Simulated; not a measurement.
# Bands by layer and vacuum level of the (111) face of fcc Ir (9-atom slab), part 2 of 2

How far below the vacuum do the levels of the (111) face of fcc Ir (9-atom slab) lie, and where along the normal do they sit? Spin–orbit coupling is left out of the bands unless a step names it.

From the literature, measured:
- Work function, clean Ir(111): 5.79 eV (monochromatic two-photon photoemission, low-energy cutoff; clean Ir(111) single-crystal surface). “Trapping Surface Electrons on Graphene Layers and Islands”, 2011, arxiv:1109.1948.
- Work function, clean Ir(111): 5.7 eV (clean metal surface, literature; Literature value; table row is inconsistent (5.70 minus 0.8 is not the listed 5.10), so a misprint is possible). Quoted in “Low-Energy Electron Reflectivity of Graphene on Copper and other Substrates”, 2013, arxiv:1303.2904.
- Band energy, onset of hole-like surface state of clean Ir(111) against Fermi level: -380 meV (scanning tunnelling spectroscopy dI/dV; clean single crystal, sputtered and annealed in UHV; 5 K; step onset in dI/dV of a hole-like surface state, not a bulk band edge). “Epitaxial hexagonal boron nitride on Ir(111): A work function template”, 2014, arxiv:1404.7371.

DFT, PBEsol, plane-wave PAW, default files, scalar-relativistic.

So far. Step 2 (The crystal that the slab is cut from): The run ends at a pressure of -0.18 GPa.

The database entry behind the starting cell differs from later determinations by our own check (0.1 to 0.3 % short, probably kX units), so it need not match the best structure at ambient conditions.

In doubt: too few empty bands were carried (step 3), so the values of those runs are not to be relied on.

## 4. Bands by layer (continued)

Maxima picked by a test of local sharpness, so broad peaks and shoulders can be missing; peaks within 0.45 eV of a curve's cut are left out. Valence peaks, by row:

```csv
photon energy (eV),binding energy (eV),height (% of the maximum within 13 eV),main shell,its share (%)
21.2,6.45,64.12,Ir 5d,99.39
21.2,3.55,100,Ir 5d,99.3
21.2,1.75,70.89,Ir 5d,99.15
21.2,0.9,66.51,Ir 5d,99.25
150,6.45,64.48,Ir 5d,95.28
150,3.5,100,Ir 5d,98.22
150,1.75,70.87,Ir 5d,97.98
150,0.9,68.44,Ir 5d,98.24
1487,6.5,66.03,Ir 5d,97.6
1487,3.6,100,Ir 5d,98.9
1487,1.75,70.84,Ir 5d,98.9
5950,6.55,67.6,Ir 5d,93.85
5950,3.6,100,Ir 5d,97.22
5950,1.75,70.79,Ir 5d,97.28
```

The planar mean, electrostatic potential oscillates, so the rows of the table below give means over windows of 2.13 Å about each position, cut where the curve ends. Its maxima inside the range that stand out by 2 % of the span (Å: eV): 7.7: -2.32, 9.8: -2.10, 12.1: -2.03, 14.2: -1.97, 16.5: -1.97, 18.6: -2.03, 20.9: -2.10, 23.0: -2.32. Its minima: 6.5: -24.6, 8.7: -25.0, 10.9: -25.0, 13.1: -24.9, 15.3: -25.0, 17.6: -24.9, 19.8: -25.0, 22.0: -25.0, 24.2: -24.6.

From the Fermi level. Table of planar mean, electrostatic potential by z; means over each step:

z (Å), planar mean, electrostatic potential (eV) and a bar from the least value:
```
     1.06        5.6 ##############################
     3.19        5.6 ##############################
     5.32       -2.1 ##################
     7.46      -13.6 #
     9.58      -13.4 #
    11.71      -13.3 #
    13.84      -13.4 #
    15.97      -13.5 #
    18.11      -13.6 #
    20.23      -13.8 
    22.36      -14.0 
    24.50      -12.1 ###
    26.62        5.3 ##############################
    28.75        5.6 ##############################
```

Shapes are the site's partial DOS without matrix elements, which overweights lines from ligand s bands. Intensity, Ir L-beta5 against emission energy less the core level's binding energy, zero at the Fermi level; read off at these points:

```csv
emission energy less the core level's binding energy (eV),"intensity, Ir L-beta5 (% of the unpolarised maximum)"
-12.50,14.3
-12.00,16.3
-11.50,18.6
-11.00,21.4
-10.50,24.8
-10.00,28.9
-9.50,33.9
-9.00,39.9
-8.50,46.9
-8.00,54.6
-7.50,62.6
-7.00,70.5
-6.50,77.9
-6.00,84.4
-5.50,90.0
-5.00,94.5
-4.50,97.8
-4.00,99.7
-3.72,100.0
-3.50,99.9
-3.00,98.3
-2.50,95.1
-2.00,90.5
-1.50,84.5
-1.00,77.3
-0.50,69.3
0.00,60.8
0.50,52.3
1.00,44.5
```

Sums over each group's atoms; left-over states aren't shared out by site. Site centres, by row:

```csv
group,element,shell,occupied states,centre of occupied part (eV),centre up to the window's top (eV)
layer 1,Ir,6s,1.006,-5.021,-5.029
layer 1,Ir,5d,7.811,-3.204,-3.219
layer 2,Ir,6s,0.9214,-6.858,-6.864
layer 2,Ir,5d,7.793,-4.071,-4.084
layer 3,Ir,6s,0.9461,-6.642,-6.646
layer 3,Ir,5d,7.81,-3.99,-3.999
middle,Ir,6s,0.9441,-6.63,-6.635
middle,Ir,5d,7.817,-3.953,-3.965
other layers,Ir,6s,4.766,-6.334,-6.34
other layers,Ir,5d,39.05,-3.837,-3.85
```

The spectra weight each projected shell by its atomic cross section (Dirac–Hartree–Slater) and angular factor, for linear light with the analyser at 10° from the polarisation. Broadening, on top of any smearing of the DOS itself: a Gaussian of 0.6 eV and a Lorentzian of 0.05 eV plus 0 times the binding energy (full widths), Fermi edge at 300 K. Each atom is damped by exp[−depth/(λ cos θ)], θ = 45° from the normal, λ from the universal curve. Curves are cut 10 eV under the photon energy, above any shell that the free atom's threshold puts out of reach, or at the lower edge of the window: 11.2 eV at 21.2 eV, 12.9 eV at 150 eV, 12.9 eV at 1486.7 eV and 12.9 eV at 5950 eV. A star in tables and legends marks shells that hold the states left over by the projection (2.2 % of the filled ones), a stand-in for orbitals that the files don't project on. Dipole terms alone, which is rough above 3 keV; no background, satellites or final-state effects.

How the area divides among the shells (%):

```csv
shell,21.2 eV,150 eV,1486.7 eV,5950 eV
Ir 6s,0.3,3.7,2.0,5.1
Ir 5d,99.2,96.2,97.8,94.5
```

Regions along c: top from 20.9 to 28.1 Å, middle from 12.1 to 18.6 Å.

States with weight above 0.08 nearest the zero at K of the zone, within the window kept, -8.0 to 0.2 eV (levels that the program groups as degenerate share a row):

```csv
E (eV),"weight, total","weight, top","weight, middle"
-3.87,1.00,0.20,0.24
-3.06,2.00,0.98,0.03
-3.03,1.00,0.50,0.00
-3.03,1.00,0.50,0.00
-1.89,2.00,0.32,0.72
-1.86,1.00,0.01,0.52
-1.75,2.00,0.23,1.16
-1.71,1.00,0.02,0.48
-1.27,2.00,0.90,0.12
-0.03,2.00,0.69,0.45
```

States with weight above 0.08 nearest the zero at Γ of the zone, within the window kept, -8.0 to 0.2 eV (levels that the program groups as degenerate share a row):

```csv
E (eV),"weight, total","weight, top","weight, middle"
-2.73,1.00,0.26,0.23
-1.65,1.00,0.15,0.50
-1.30,2.00,0.14,0.73
-1.29,2.00,0.30,1.30
-1.21,2.00,0.27,0.62
-1.11,2.00,0.74,0.47
-0.76,2.00,0.50,0.42
-0.25,2.00,0.40,0.64
-0.20,1.00,0.45,0.03
-0.08,1.00,0.41,0.09
```

The largest force component on a free atom is 0.034 eV/Å, a little over the usual target of 0.03 eV/Å. At the Fermi level the DOS is 9.35 states/eV a cell, and on the broadened curves Ir 5d holds 93 % of the total there.

## 5. Outcome

| Item | Value |
| --- | --- |
| work function | 5.63 eV |
| Ir 5d centre of the filled part above −10 eV, from the plotted curve, layer 3 | -4.05 eV |
| Ir 5d centre of the filled part above −10 eV, from the plotted curve, middle | -4.03 eV |
| Ir 5d centre of the filled part above −10 eV, from the plotted curve, layer 1 | -3.29 eV |

The Fermi level of the (111) face of fcc Ir (9-atom slab) lies 5.63 eV below the vacuum. Only the strongest levels a point were stored, too few to count surface states. At 21.2 eV the valence spectrum has its highest listed peaks within 10.8 eV at 0.9 eV (Ir 5d), 1.8 eV (Ir 5d), 3.5 eV (Ir 5d) and 6.5 eV (Ir 5d). At 1486.7 eV the valence spectrum has its highest listed peaks within 12.5 eV at 1.8 eV (Ir 5d), 3.6 eV (Ir 5d) and 6.5 eV (Ir 5d). The shell named is the one with most of the intensity, cross sections included, not always the one with most states there. Against experiment, the work function is 5.63 eV here and 5.79 eV measured (“Trapping Surface Electrons on Graphene Layers and Islands”, 2011, arxiv:1109.1948), 0.16 eV lower in the calculation. Papers on this face give 5.7 to 5.79 eV, so a single measurement carries that much doubt. Small or evenly spaced maxima in the DOS and spectra can be ripples of the k-mesh or the slab's few quantum-well levels. Spin–orbit coupling is left out, which matters for the heavy atoms here.

Run times and hardware (PBEsol, Ir, cutoff 420 eV), all on 4 threads of Arm Neoverse V1, shared host:

| run | atoms | k-mesh | wall time |
| --- | --- | --- | --- |
| SCF | 1 | 10×10×10 | 0.39 s |
| relaxation of atoms | 9 | 12×12×1 | 20 s |
| SCF, states at listed k-points, fields at the nuclei and DOS | 9 | 18×18×1 | 26 s |

[Logs are printed without paths, hosts, clocks, repeated set-up lines and the standing remarks that a program may print on its own settings, such as how far it seeks lower states.]

[Hosts, paths, dates, database ids (printed as entryN), source tags and the programs' standing remarks are cut or masked in the printed files.]

[Maps of the electrostatic potential energy from the program leave out the sawtooth potential of an applied field or a dipole correction, so their vacuum need not be flat; work functions include it.]
